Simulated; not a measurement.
# Tc of Mg (P6_3/mmc) from its phonons

What Tc do the phonons of Mg (P6_3/mmc) give, and how does it depend on μ*? The cell shown first is a relaxed one, from steps not shown here.

Program: an electronic-structure code. Level of theory: DFT PBE, scalar-relativistic, plane waves, PseudoDojo norm-conserving pseudopotentials, in the first sound run; inputs show where later runs differ. Results are calculated unless marked as measured.

## Step 1: The cell after earlier relaxation steps

The structure is hexagonal, space group P6_3/mmc (No. 194). Conventional cell: a = 3.208 Å, b = 3.208 Å, c = 5.152 Å, α = 90.00°, β = 90.00°, γ = 120.00°. Nearest to Mg lie 12 Mg at 3.17 to 3.21 Å.

Coordinates:

```cif
data_structure
_symmetry_space_group_name_H-M 'P 1'
_symmetry_Int_Tables_number 1
_cell_length_a 3.2084
_cell_length_b 3.2084
_cell_length_c 5.1525
_cell_angle_alpha 90.000
_cell_angle_beta 90.000
_cell_angle_gamma 120.000
_cell_volume 45.93
loop_
_atom_site_label
_atom_site_type_symbol
_atom_site_fract_x
_atom_site_fract_y
_atom_site_fract_z
_atom_site_occupancy
Mg1 Mg 0.33333 0.66667 0.25000 1
Mg2 Mg 0.66667 0.33333 0.75000 1
```

## Step 2: Resistivity: PseudoDojo files

The run that gives the couplings also evaluates McMillan's and Allen and Dynes's formulas and, where asked, the Eliashberg equations, over a range of μ*.

File input.yaml:

```yaml
crystal:
  lattice:
    - [3.2083638865, 0.0, 0.0]
    - [-1.6041819432, 2.7785246303, 0.0]
    - [0.0, 0.0, 5.1524968307]
  atoms:
    - { symbol: Mg, position: [0.3333333333, 0.6666666667, 0.25] }
    - { symbol: Mg, position: [0.6666666667, 0.3333333333, 0.75] }
kpoints:
  mp_grid: { grid: [12, 12, 6] }
hamiltonian:
  xc: pbe
  pseudopotentials: { kind: nc, accuracy: standard }
scf:
  occupations: { method: methfessel_paxton, width: 0.2 }
output:
  eigenvalues: true
phonons:
  method: dfpt
  qmesh: [6, 6, 3]
  temperatures: { t_max: 1000, t_step: 50 }
  qpath:
    path:
      - [[0.0, 0.0, 0.0], [0.5, 0.0, 0.0], [0.33333333, 0.33333333, 0.0], [0.0, 0.0, 0.0], [0.0, 0.0, 0.5], [0.5, 0.0, 0.5], [0.33333333, 0.33333333, 0.5], [0.0, 0.0, 0.5]]
      - [[0.5, 0.0, 0.5], [0.5, 0.0, 0.0]]
    npoints: 6
  electrical_resistivity:
    mesh: [24, 24, 12]
    temperatures: [20.0, 50.0, 80.0, 100.0, 150.0, 200.0, 273.0, 300.0, 400.0, 500.0, 600.0, 800.0]
  superconductivity: { mesh: [24, 24, 12], eliashberg_equations: false }
```

Started as:

```sh
> dft run input.yaml --threads 16 --pin off --max-ram 92160MiB --backend cuda --events-out ev --progress --plain --runs-dir out --max-vram 78GiB
```

Numbers of over 12 decimals in the logs are rounded to 6 here.

Output:

```text
Engine: dft, aarch64-unknown-linux-gnu
Pseudopotentials: kind: nc
Pseudopotential: Mg, nc, valence charge 10, recommended cutoff 1142.878222 eV (normal), Mg.nc.paw (PseudoDojo's, or run here from an input of PseudoDojo's; its table is named by hamiltonian.pseudopotentials.accuracy)
Functional definition: PBE
  parameter kappa = 0.804
  parameter beta = 0.066725
  exchange = pbe_x(kappa = kappa, mu = beta*pi^2/3)
  correlation = pbe_c(beta = beta)
[...]
Crystal: 2 atoms, lattice volume = 45.932 Å³
Basis set: ecut = 1142.878222 eV, 4031 PW (Γ), exchange–correlation on 72×72×120 points (8 copies of the dense FFT grid, shifted against one another)
Bands: 14, of which v1, the nominal top of the filled ones, is band 10 counted from 1 (9 counted from 0)
Symmetry: 24 space group operations
k-points: 76 of 864
Non-local potential: Mg, projectors of the file, l = 0: 2, l = 1: 2
Initial density: superposition of atomic densities (chi_scale 0.1, normalization cell)
Initial wavefunctions: pseudopotential atomic-orbital guess
[...]
Functional: x = pbe(κ = 0.804, μ = 0.219515), c = pbe(β = 0.066725)
SCF iter   1: F=—  HF=-3232.528887 eV  |F-HF|=—  |Δ(HF+E_count)|=         —  Δρ=1.45e-2  dr2=1.03e-1  ethr=3.10e-3  ⟨swp⟩=5.3  Hψ=6097  notcnv=0
preconditioner: auto → none  [metal: Δε(μ)=0.055 eV  Ē_g=6.919 eV  σ=0.200 eV  W_gap=0.23  n_scr=8 (ndim 8)  ℏωp=11.0 eV  f_vac=0.000  D(μ)=0.98/eV (n_scr^D=2)  sad-step TF]
SCF iter   2: F=—  HF=-3232.524408 eV  |F-HF|=—  |Δ(HF+E_count)|=   4.48e-3  S|Δr|=    0.00e0  Δρ=9.90e-3  dr2=5.23e-2  ethr=5.13e-4  ⟨swp⟩=1.0  Hψ=1672  notcnv=0
[...]
SCF iter   7: F=-3232.515244 eV  HF=-3232.515244 eV  |F-HF|=4.55e-13  |Δ(HF+E_count)|=  4.55e-12  S|Δr|=    0.00e0  Δρ=1.07e-7  dr2=2.59e-12  ethr=1.00e-12  ⟨swp⟩=6.9  Hψ=8986  notcnv=0
SCF 1 converged in 7 iterations: F = -3232.515244 eV  dr2 = 2.59e-12
[...]
NSCF: frozen V_eff on 76 k-points, pencils in batches of 32, up to order 56
[...]
NSCF: frozen V_eff on 76 k-points
[...]
DFPT response loops at q = (0, 0, 0) (fractional): preconditioner auto → Kerker (q_TF=auto, 2.375 Å⁻¹) (partly filled bands, converged f_vac=0.000); β = 1.00, the filter's whole step (`scf.mixing.beta` (0.50) is not read by the response loops under this deck's `scf.mixing.preconditioner`; to damp them name `kerker` or `kerker_dos`, under which they read `scf.mixing.beta`, and type it under 1.00, their step now; both keys bind the ground state too); Anderson in place of MSR1; while a model of the screening serves, it and β = 1 on shorter waves in the place of filter and β
[...]
NSCF: frozen V_eff on 76 k-points
[...]
DFPT response loops at q = (0, 0, 0.333333) (fractional): mixed as the last ones told, above
[...]
DFPT response loops at q = (0, 0.166667, 0) (fractional): mixed as the last ones told, above
[...]
DFPT response loops at q = (0, 0.166667, 0.333333) (fractional): mixed as the last ones told, above
[...]
DFPT response loops at q = (0, 0.333333, 0) (fractional): mixed as the last ones told, above
[...]
DFPT response loops at q = (0, 0.333333, 0.333333) (fractional): mixed as the last ones told, above
[...]
DFPT response loops at q = (0, -0.5, 0) (fractional): mixed as the last ones told, above
[...]
DFPT response loops at q = (0, -0.5, 0.333333) (fractional): mixed as the last ones told, above
[...]
DFPT response loops at q = (0.166667, 0.166667, 0) (fractional): mixed as the last ones told, above
[...]
DFPT response loops at q = (0.166667, 0.166667, 0.333333) (fractional): mixed as the last ones told, above
[...]
DFPT response loops at q = (0.166667, 0.333333, 0) (fractional): mixed as the last ones told, above
[...]
DFPT response loops at q = (0.166667, 0.333333, 0.333333) (fractional): mixed as the last ones told, above
[...]
DFPT response loops at q = (0.333333, 0.333333, 0) (fractional): mixed as the last ones told, above
[...]
DFPT response loops at q = (0.333333, 0.333333, 0.333333) (fractional): mixed as the last ones told, above
[...]
SCF 2 converged in 7 iterations: F = -3232.515244 eV  dr2 = 2.59e-12
[...]
SCF converged after 7 iterations
[...]
mean free path at 20 K (of a tensor a third of its trace): 30134 nm by what each carries, 19729 by the Fermi surface alone
  mean free path at 50 K (of a tensor a third of its trace): 843 nm by what each carries, 680 by the Fermi surface alone
  mean free path at 80 K (of a tensor a third of its trace): 211 nm by what each carries, 184 by the Fermi surface alone
  Hall coefficient in a weak field at 80 K (a third of the trace): -8.675e-11 m³/C (as a tensor it moves by 42.7 % between the two finest meshes); by each state's relaxation time: -8.967e-11 m³/C; by a constant relaxation time: -5.846e-11 m³/C
  mean free path at 100 K (of a tensor a third of its trace): 127 nm by what each carries, 114 by the Fermi surface alone
  Hall coefficient in a weak field at 100 K (a third of the trace): -8.910e-11 m³/C (as a tensor it moves by 37.5 % between the two finest meshes); by each state's relaxation time: -9.142e-11 m³/C; by a constant relaxation time: -5.825e-11 m³/C
  mean free path at 150 K (of a tensor a third of its trace): 61.9 nm by what each carries, 56.8 by the Fermi surface alone
  Hall coefficient in a weak field at 150 K (a third of the trace): -8.971e-11 m³/C (as a tensor it moves by 27.3 % between the two finest meshes); by each state's relaxation time: -9.055e-11 m³/C; by a constant relaxation time: -5.758e-11 m³/C
  mean free path at 200 K (of a tensor a third of its trace): 41.3 nm by what each carries, 38.3 by the Fermi surface alone
  Hall coefficient in a weak field at 200 K (a third of the trace): -8.918e-11 m³/C (as a tensor it moves by 19.0 % between the two finest meshes); by each state's relaxation time: -8.927e-11 m³/C; by a constant relaxation time: -5.702e-11 m³/C
  mean free path at 273 K (of a tensor a third of its trace): 28.3 nm by what each carries, 26.3 by the Fermi surface alone
  Hall coefficient in a weak field at 273 K (a third of the trace): -8.868e-11 m³/C (as a tensor it moves by 10.9 % between the two finest meshes); by each state's relaxation time: -8.842e-11 m³/C; by a constant relaxation time: -5.668e-11 m³/C
  mean free path at 300 K (of a tensor a third of its trace): 25.4 nm by what each carries, 23.7 by the Fermi surface alone
  Hall coefficient in a weak field at 300 K (a third of the trace): -8.864e-11 m³/C (as a tensor it moves by 9.1 % between the two finest meshes); by each state's relaxation time: -8.834e-11 m³/C; by a constant relaxation time: -5.669e-11 m³/C
  mean free path at 400 K (of a tensor a third of its trace): 18.6 nm by what each carries, 17.3 by the Fermi surface alone
  Hall coefficient in a weak field at 400 K (a third of the trace): -8.894e-11 m³/C (as a tensor it moves by 5.6 % between the two finest meshes); by each state's relaxation time: -8.864e-11 m³/C; by a constant relaxation time: -5.719e-11 m³/C
  mean free path at 500 K (of a tensor a third of its trace): 14.7 nm by what each carries, 13.7 by the Fermi surface alone
  Hall coefficient in a weak field at 500 K (a third of the trace): -8.964e-11 m³/C (as a tensor it moves by 4.7 % between the two finest meshes); by each state's relaxation time: -8.940e-11 m³/C; by a constant relaxation time: -5.816e-11 m³/C
  mean free path at 600 K (of a tensor a third of its trace): 12.2 nm by what each carries, 11.4 by the Fermi surface alone
  Hall coefficient in a weak field at 600 K (a third of the trace): -9.046e-11 m³/C (as a tensor it moves by 4.6 % between the two finest meshes); by each state's relaxation time: -9.030e-11 m³/C; by a constant relaxation time: -5.934e-11 m³/C
  mean free path at 800 K (of a tensor a third of its trace): 9.10 nm by what each carries, 8.56 by the Fermi surface alone
  Hall coefficient in a weak field at 800 K (a third of the trace): -9.200e-11 m³/C (as a tensor it moves by 4.4 % between the two finest meshes); by each state's relaxation time: -9.200e-11 m³/C; by a constant relaxation time: -6.188e-11 m³/C
  the resistivity times a path that all electrons share, by the Fermi surface of the deck's mesh alone (a third of the trace): 1.018e-15 Ω·m²
  not converged in the mesh (λ; λ_tr; the resistivity at 20 K by 18.71 %; the resistivity at 50 K by 25.16 %; the resistivity at 80 K by 34.79 %; the resistivity at 100 K by 37.96 %; the resistivity at 150 K by 41.35 %; the resistivity at 200 K by 42.52 %; the resistivity at 273 K by 43.18 %; the resistivity at 300 K by 43.29 %; the resistivity at 400 K by 43.48 %; the resistivity at 500 K by 43.55 %; the resistivity [...]
  vibrations of 108 cells: unjudged by the run; compare a larger repeat
  the changes of the potential over all sites missed a rigid shift's by 0.00 % (the site terms' by 0.00 %)
  at the force constants' own smearing the fine mesh and the k-points of their solves give squared frequencies that differ by 4.8 % of the larger at the most, at (0, 0, 0.3333)
--- Superconductivity: potentials and phonons of a 6×6×3 supercell ---
  pairing by harmonic phonons, in the closed forms alone; spin fluctuations are left out, and so is spin–orbit coupling
           mesh         λ    ħω_log (meV)  μ* declared at (meV)
       24×24×12    0.2495          20.137               22.830
        12×12×6    0.2367          20.602               22.989
          6×6×3    0.2069          21.787               23.417
  λ by the species' shares of the modes' patterns: Mg 0.2495
  transition temperature on the deck's mesh (K), isotropic and anisotropic, restricted to the Fermi surface (FSR) and over the full bandwidth (FBW), and the last with the density of states resolved in a narrower window:
        μ*   McMillan   Allen–Dynes      iso. FSR      iso. FBW    aniso. FSR    aniso. FBW  narrow window
      0.08      0.050         0.050             -             -             -             -              -
      0.10      0.012         0.012             -             -             -             -              -
      0.12      0.002         0.002             -             -             -             -              -
      0.13      0.000         0.000             -             -             -             -              -
      0.14      0.000         0.000             -             -             -             -              -
      0.16      0.000         0.000             -             -             -             -              -
      0.20      0.000         0.000             -             -             -             -              -
  not judged without the Eliashberg equations: between neighbouring meshes, the two finest first, λ moves by 5.14 % and 12.59 %
  vibrations of 108 cells: unjudged by the run; compare a larger repeat
  the changes of the potential over all sites missed a rigid shift's by 0.00 % (the site terms' by 0.00 %)
  at the force constants' own smearing the fine mesh and the k-points of their solves give squared frequencies that differ by 4.8 % of the larger at the most, at (0, 0, 0.3333)
```

Elapsed: 78 s, on 1 × NVIDIA GB200 with 16 threads of Arm Neoverse V2, shared host; peak memory 6.5 GiB; 11 min of CPU time.

This step gave:

- volume per atom: 22.97 Å³/atom
- metallic on mesh: yes
- gap on the k-mesh: 0 eV
- zero point energy: 0.06240 eV/cell
- share of imaginary modes in the plain interpolation between solved wavevectors: 0
- highest frequency, solved or plainly interpolated: 256.0 cm⁻¹
- Debye temperature (second moment): 323 K
- resistivity at 300 K: 4.306 μΩ cm, mean of the axes
- coupling constant λ: 0.2495
- density of states at the Fermi level: 0.4124 states/eV a spin and cell
- log mean phonon energy ħω_log: 20.14 meV
- transport coupling constant λ_tr: 0.2104, 0.2104, 0.2077 (xx, yy, zz)
- Drude plasma energy: 7.26, 7.26, 7.639 eV (xx, yy, zz)
- resistivity times mean free path: 10.32, 10.32, 9.889 × 10⁻¹⁶ Ω m² (xx, yy, zz)
- second-moment phonon energy ħω₂: 22.83 meV
- coupling λ by branch: 0.0237, 0.0305, 0.0346, 0.037, 0.0626, 0.0611 (branches by rank of frequency)

An empty cell: under 1 mK by a formula, or no transition down to the floor of the Eliashberg search. Transition temperatures:

| μ* | McMillan Tc (K) | Allen–Dynes Tc (K) |
| --- | --- | --- |
| 0.08 | 0.0499 | 0.0503 |
| 0.1 | 0.012 | 0.0121 |
| 0.12 | 0.0016 | 0.00161 |
| 0.13 | - | - |
| 0.14 | - | - |
| 0.16 | - | - |
| 0.2 | - | - |

## Step 3: Coupling and resistivity: finite displacements

Finite displacements in a supercell are the other road to force constants and couplings; here with the base functional.

This step: DFT PBE, scalar-relativistic, plane waves, PAW; PAW set soft_1.

input.yaml: that of step 2 with these lines changed.

```diff
@@ -2,5 +2,5 @@
   lattice:
-    - [3.2083638865, 0.0, 0.0]
-    - [-1.6041819432, 2.7785246303, 0.0]
-    - [0.0, 0.0, 5.1524968307]
+    - [3.2076232361, 0.0, 0.0]
+    - [-1.6038116181, 2.7778832082, 0.0]
+    - [0.0, 0.0, 5.1516040759]
   atoms:
@@ -12,3 +12,3 @@
   xc: pbe
-  pseudopotentials: { kind: nc, accuracy: standard }
+  pseudopotentials: { kind: paw, paw: { folder: soft_1 } }
 scf:
@@ -18,4 +18,4 @@
 phonons:
-  method: dfpt
-  qmesh: [6, 6, 3]
+  method: fd
+  supercell: [6, 6, 3]
   temperatures: { t_max: 1000, t_step: 50 }
```

Output:

```text
[...]
Crystal: 216 atoms, lattice volume = 4957.510 Å³
Basis set: ecut = 420 eV, 96873 PW (Γ), exchange–correlation on 270×270×216 points (8 copies of the dense FFT grid, shifted against one another)
Bands: 1512, of which v1, the nominal top of the filled ones, is band 1080 counted from 1 (1079 counted from 0)
Symmetry: 2592 space group operations
k-points: 4 of 8
[...]
SCF iter   1: F=—  HF=-415541.732253 eV  |F-HF|=—  |Δ(HF+E_count)|=         —  Δρ=2.08e-9  dr2=5.48e-14  ethr=1.00e-12  ⟨swp⟩=3.0  Hψ=14707  notcnv=0
[...]
SCF iter   2: F=-415541.732253 eV  HF=-415541.732253 eV  |F-HF|=5.82e-11  |Δ(HF+E_count)|=  5.82e-11  S|Δr|=    0.00e0  Δρ=1.17e-9  dr2=2.12e-14  ethr=1.00e-12  ⟨swp⟩=17.2  Hψ=23750  notcnv=0
SCF 1 converged in 2 iterations: F = -415541.732253 eV  dr2 = 2.12e-14
[...]
Symmetry: 1 space group operations
k-points: 8
[...]
iter 1 solved again at ethr=2.90e-10 eV; its pass at ethr=3.10e-3 eV (dr2=6.26e-6 eV) is discarded
[...]
SCF iter   7: F=-415541.732244 eV  HF=-415541.732244 eV  |F-HF|=2.33e-10  |Δ(HF+E_count)|=  5.24e-10  S|Δr|=    0.00e0  Δρ=7.41e-9  dr2=2.79e-12  ethr=1.00e-12  ⟨swp⟩=4.0  Hψ=40520  notcnv=0
SCF 2 converged in 7 iterations: F = -415541.732244 eV  dr2 = 2.79e-12
[...]
Crystal: 2 atoms, lattice volume = 45.903 Å³
Basis set: ecut = 420 eV, 905 PW (Γ), exchange–correlation on 48×48×72 points (8 copies of the dense FFT grid, shifted against one another)
Bands: 14, of which v1, the nominal top of the filled ones, is band 10 counted from 1 (9 counted from 0)
[...]
SCF iter   1: F=—  HF=-3847.619821 eV  |F-HF|=—  |Δ(HF+E_count)|=         —  Δρ=1.33e-2  dr2=1.08e-1  ethr=3.10e-3  ⟨swp⟩=5.1  Hψ=5331  notcnv=0
[...]
SCF iter   7: F=-3847.608632 eV  HF=-3847.608632 eV  |F-HF|=4.55e-13  |Δ(HF+E_count)|=   1.24e-9  S|Δr|=    0.00e0  Δρ=2.78e-8  dr2=3.28e-13  ethr=1.00e-12  ⟨swp⟩=3.0  Hψ=2293  notcnv=0
SCF 3 converged in 7 iterations: F = -3847.608632 eV  dr2 = 3.28e-13
[...]
SCF converged after 2 iterations
[...]
vibrations of 108 cells: unjudged by the run; compare a larger repeat
[...]
--- Superconductivity: potentials and phonons of a 6×6×3 supercell ---
[...]
mesh         λ    ħω_log (meV)  μ* declared at (meV)
       24×24×12    0.2480          20.185               22.869
        12×12×6    0.2349          20.654               23.029
          6×6×3    0.2050          21.835               23.460
  λ by the species' shares of the modes' patterns: Mg 0.2480
[...]
0.08      0.047         0.047             -             -             -             -              -
      0.10      0.011         0.011             -             -             -             -              -
      0.12      0.001         0.001             -             -             -             -              -
      0.13      0.000         0.000             -             -             -             -              -
      0.14      0.000         0.000             -             -             -             -              -
      0.16      0.000         0.000             -             -             -             -              -
      0.20      0.000         0.000             -             -             -             -              -
[...]
vibrations of 108 cells: unjudged by the run; compare a larger repeat
[...]
```

The job ended after 100 s (1 × NVIDIA GB200 with 16 threads; peak memory 17 GiB).

Numbers from this step:

```
volume per atom                                   : 22.95 Å³/atom
zero point energy                                 : 0.06248 eV/cell
highest frequency, solved or plainly interpolated : 256.2 cm⁻¹
Debye temperature (second moment)                 : 324 K
resistivity at 300 K                              : 4.27 μΩ cm, mean of the axes
coupling constant λ                               : 0.248
density of states at the Fermi level              : 0.4134 states/eV a spin and cell
log mean phonon energy ħω_log                     : 20.19 meV
transport coupling constant λ_tr                  : 0.2088, 0.2088, 0.2063 (xx, yy, zz)
Drude plasma energy                               : 7.264, 7.264, 7.639 eV (xx, yy, zz)
resistivity times mean free path                  : 10.3, 10.3, 9.872 × 10⁻¹⁶ Ω m² (xx, yy, zz)
second-moment phonon energy ħω₂                   : 22.87 meV
coupling λ by branch                              : 0.0235, 0.0302, 0.0343, 0.0367, 0.0623, 0.061 (branches by rank of frequency)
```

An empty cell: under 1 mK by a formula, or no transition down to the floor of the Eliashberg search. Transition temperatures:

| μ* | McMillan Tc (K) | Allen–Dynes Tc (K) |
| --- | --- | --- |
| 0.08 | 0.0468 | 0.0472 |
| 0.1 | 0.011 | 0.0111 |
| 0.12 | 0.0014 | 0.00141 |
| 0.13 | - | - |
| 0.14 | - | - |
| 0.16 | - | - |
| 0.2 | - | - |

(Continued in part 2 of 2.)

[Logs are printed without paths, hosts, clocks, repeated set-up lines and the standing remarks that a program may print on its own settings, such as how far it seeks lower states.]

[Hosts, paths, dates, database ids (printed as entryN), source tags and the programs' standing remarks are cut or masked in the printed files.]
